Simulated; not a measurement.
# ReS2 (layers cut from the bulk crystal): the gap up the ladder of methods, part 2 of 2

Aim: the gap of ReS2 (layers cut from the bulk crystal) at several levels of theory on one structure, with the time that each takes.

Density functionals, hybrids and G0W0, plane waves, PAW. Known limits of the many-body steps: not at the basis limit; coarse mesh for a sheet; no spin polarisation; d states lean on the start; no spin-orbit coupling.

So far. Step 5 (HSE06 on the 3×3×1 mesh): The gap stands +0.63 eV against PBE. Step 6 (PBE0 on the 3×3×1 mesh): The gap stands +1.32 eV against PBE.

In doubt: masses and optical values from hybrid runs of this build are listed as unsure (step 8), which bears on the screening that GW takes from such a start.

**7. G0W0@PBE, 3×3×1 mesh, 1602 empty bands, screening to 75 eV, PAW set soft_1 files**

G0W0 replaces the xc potential by the self-energy, built once from these orbitals. Only a window of levels is corrected, while the sums run over the empty bands that the input names. This step takes PAW set soft_1 files.

This step: G0W0 on PBE, plane waves, PAW; PAW set soft_1.

input.yaml

```yaml
crystal:
  lattice:
    - [6.357665358, -0.0033767566, 0.0]
    - [3.1190911668, 5.6574047747, 0.0]
    - [0.0, 0.0, 30.2]
  atoms:
    - { symbol: S, position: [0.3582683423, 0.7692635597, 0.4419683551] }
    - { symbol: S, position: [0.8957908131, 0.7245980455, 0.4478436951] }
    - { symbol: S, position: [0.8586218764, 0.263152861, 0.4549781109] }
    - { symbol: S, position: [0.395811389, 0.2329638561, 0.4604979268] }
    - { symbol: Re, position: [0.6518401096, 0.6405335474, 0.4982297783] }
    - { symbol: Re, position: [0.2240202838, 0.6145324422, 0.4995560248] }
    - { symbol: Re, position: [0.2011098174, 0.042763961, 0.5004439227] }
    - { symbol: Re, position: [0.7732895946, 0.0167629048, 0.5017704558] }
    - { symbol: S, position: [0.0293191229, 0.4243345861, 0.5395020861] }
    - { symbol: S, position: [0.5665070909, 0.3941453228, 0.5450222655] }
    - { symbol: S, position: [0.5293389274, 0.9327025765, 0.552156292] }
    - { symbol: S, position: [0.0668624227, 0.8880363369, 0.5580316449] }
  periodic: [true, true, false]
kpoints:
  mp_grid: { grid: [3, 3, 1] }
hamiltonian:
  xc: pbe
  pseudopotentials: { kind: paw, paw: { folder: soft_1 } }
scf:
  occupations: { method: fixed }
  convergence: { dr2_threshold: 1.0e-10 }
gw:
  n_empty_bands: 1602
  ecut_chi: 75.0
  qp_bands: [v4, c4]
  qp_kpoints: band_edges
  screening: { model: contour_deformation }
```

Started as:

```sh
$ dft run input.yaml --threads 3 --pin off --max-ram 92160MiB --backend cuda --events-out ev --progress --plain --runs-dir out --devices 1 --max-vram 13GiB
```

Numbers of over 12 decimals in the logs are rounded to 6 here.

Log:

```text
[...]
GPUs: using 1 of 1 available (devices: 1).
[...]
GPU FFT provider: cuFFT
GPU libraries: cuBLAS 13.8.2, cuFFT 12.4.0, cuSOLVER 12.3.4
Crystal: 12 atoms, lattice volume = 1086.548 Å³
Basis set: ecut = 420 eV, 21233 PW (Γ)
Bands: 66, of which v1, the nominal top of the filled ones, is band 54 counted from 1 (53 counted from 0)
Symmetry: 2 space group operations
[...]
k-points: 5 of 9
[...]
0    58     -3.4995   -18.4965    -3.6100   -22.8379  0.7207    -2.7488    -2.7681  root
[...]
4    55     -4.0627   -16.7301    -3.2688   -20.6727  0.7298    -3.3755    -3.3888  root
     4    56     -3.9643   -15.4390    -3.4261   -19.5269  0.7312    -3.2894    -3.3025  root
     4    57     -3.6945   -15.2958    -3.3848   -19.3280  0.7293    -3.0340    -3.0471  root
     4    58     -3.4950   -15.6440    -3.6129   -19.9338  0.7280    -2.8023    -2.8182  root
[key lines of the parts left out:]
SCF converged after 15 iterations
Free energy (F): -50700.627820 eV
Fermi energy:    -5.795193 eV
```

Run time: 83 s. Hardware: 1 × NVIDIA H100 80GB HBM3 (shared by 6 runs) with 3 threads of AMD EPYC 7R13 (Zen 3), shared host; peak memory 6.5 GiB; 1.7 min of CPU time.

This step gave:

| Item | Value |
| --- | --- |
| bands summed | 1656 |
| plane waves in the screening matrix | 1613 |
| G0W0 gap on the mesh | 2.259 eV |
| k of the valence top | 0, 0, 0 |
| k of the conduction bottom | 0, 0, 0 |
| starting gap on the mesh | 1.470 eV |
| least direct G0W0 gap on the computed points | 2.259 eV |

The gap on the mesh goes from 1.47 eV to 2.26 eV, a correction of +0.79 eV. Between the two edge states, bare exchange in place of the xc potential would open the gap by 5.06 eV, and correlation takes back 4.27 eV.

**8. G0W0@HSE06, 3×3×1 mesh, 744 empty bands, screening to 45 eV, PAW set soft_1 files**

One-shot GW remembers its start. Another functional's orbitals and levels show by how much. Bands and cutoff are not those of the step before, so part of the change comes from them.

This step: G0W0 on HSE06, plane waves, PAW; PAW set soft_1.

input.yaml, as its differences from that of step 7:

```diff
@@ -22,3 +22,3 @@
 hamiltonian:
-  xc: pbe
+  xc: hse06
   pseudopotentials: { kind: paw, paw: { folder: soft_1 } }
@@ -26,6 +26,5 @@
   occupations: { method: fixed }
-  convergence: { dr2_threshold: 1.0e-10 }
 gw:
-  n_empty_bands: 1602
-  ecut_chi: 75.0
+  n_empty_bands: 744
+  ecut_chi: 45.0
   qp_bands: [v4, c4]
```

Log:

```text
[...]
GPUs: using 1 of 1 available (devices: 1).
[...]
GPU FFT provider: cuFFT
GPU libraries: cuBLAS 13.8.2, cuFFT 12.4.0, cuSOLVER 12.3.4
Crystal: 12 atoms, lattice volume = 1086.548 Å³
Basis set: ecut = 420 eV, 21233 PW (Γ)
Bands: 66, of which v1, the nominal top of the filled ones, is band 54 counted from 1 (53 counted from 0)
Symmetry: 2 space group operations
[...]
k-points: 5 of 9
[...]
0    57     -3.4605   -17.0544    -3.0418   -21.0172  0.7629    -2.5204    -2.5395  root
     0    58     -3.3209   -18.2925    -3.1715   -22.4101  0.7606    -2.3538    -2.3748  root
[...]
4    55     -3.9491   -16.7475    -2.8499   -20.5107  0.7688    -3.0191    -3.0357  root
     4    56     -3.7927   -15.3535    -3.0045   -19.2072  0.7701    -2.9292    -2.9437  root
     4    57     -3.5189   -15.1388    -2.9658   -18.9402  0.7692    -2.6688    -2.6834  root
     4    58     -3.2766   -15.5221    -3.1308   -19.4976  0.7666    -2.4159    -2.4319  root
[key lines of the parts left out:]
Free energy (F): -50709.207874 eV
Fermi energy:    -6.340857 eV
```

Elapsed: 6.8 min, on 1 × NVIDIA H100 80GB HBM3 (shared by 6 runs) with 3 threads; peak memory 4.2 GiB; 11 min of CPU time.

This step gave:

```yaml
bands_summed: 798
plane_waves_in_the_screening_matrix: 761
g0w0_gap_on_the_mesh: 2.575 eV
k_of_the_valence_top: 0, 0, 0
k_of_the_conduction_bottom: 0, 0, 0
starting_gap_on_the_mesh: 2.091 eV
least_direct_g0w0_gap_on_the_computed_points: 2.575 eV
```

Against the run with 3×3×1 mesh, 1602 empty bands, screening to 75 eV, PAW set soft_1 files on PBE, the gap moves by +0.32 eV, while the start moved by +0.62 eV.

**9. All levels together**

Times are wall times on 1 × NVIDIA H100 80GB HBM3 (shared by 6 runs) with 3 threads of AMD EPYC 7R13 (Zen 3), shared host, good to a factor of about two. G0W0 rows are gaps on the mesh, lowered by the amount that the mesh misses the start's edges, a rough step that assumes the same correction there, and left as they are where G0W0 moved an edge. Each GW time includes its own self-consistent start, and the row with a band path holds that path's cost.

```csv
level,mesh,"empty bands, cutoff",gap (eV),least direct gap (eV),time
PBE,3×3×1,-,1.45,1.47,10 s
PBE+SOC,6×6×1,-,1.34,1.35,25 s
r2SCAN,6×6×1,-,1.57,1.59,17 s
HSE06,3×3×1,-,2.08,2.09,61 s
PBE0,3×3×1,-,2.77,2.78,58 s
G0W0@PBE,3×3×1,"1602, 75 eV",2.24,-,83 s
G0W0@HSE06,3×3×1,"744, 45 eV",2.56,-,6.8 min
```

**10. Results**

```yaml
pbe: 1.45 eV
pbe_soc: 1.34 eV
r2scan: 1.57 eV
hse06: 2.08 eV
pbe0: 2.77 eV
g0w0_pbe: 2.24 eV (1656 bands)
g0w0_hse06: 2.56 eV (798 bands)
how_g0w0_is_read: gap on the mesh, lowered by the amount that the mesh misses the start's edges, a rough step that assumes the same correction there
known_limits: not at the basis limit; coarse mesh for a sheet; no spin polarisation; d states lean on the start; no spin-orbit coupling
```

**Reading.** The lowest rung within 0.25 eV of G0W0@PBE is HSE06 (2.08 eV), though that yardstick moves with the start of G0W0. Of the functionals, HSE06 lies nearest G0W0@PBE (−0.16 eV). The G0W0 values span 0.33 eV over their starting points, which themselves span 0.63 eV; the highest and lowest are at different counts of bands, so the spread is not like for like. PBE0 lies 0.69 eV above HSE06, from the long-range exchange that HSE06 screens away. Spin-orbit coupling changes the PBE gap by −0.11 eV; only rows marked SOC hold it. The G0W0 rows differ in bands and cutoff, so their differences hold a basis part of either sign. Bands and cutoff are finite, so the gap is not at the basis limit. The miss can reach some tenths of an eV and take either sign; the mesh is an error of its own. The mesh in the plane is coarse for a sheet; gap and any exciton binding can still move on denser ones. The runs have no spin polarisation. For a closed low-spin shell that is the natural state; where a d or f shell is open it is a constraint, and the gap is then not the crystal's own. With d states at the gap, one-shot GW leans hard on its start.

[Paths, hosts, dates, memory and timing lines, banners, echoed tables and standing remarks are left out of the program output.]

[Logs are printed without paths, hosts, clocks, repeated set-up lines and the standing remarks that a program may print on its own settings, such as how far it seeks lower states.]

[Runs of the session that timed out or met a known fault of the program may be left out.]

[Cells called generated may have been cut or substituted from an entry of the Crystallography Open Database or the Materials Project.]

[Hosts, paths, dates, database ids (printed as entryN), source tags and the programs' standing remarks are cut or masked in the printed files.]
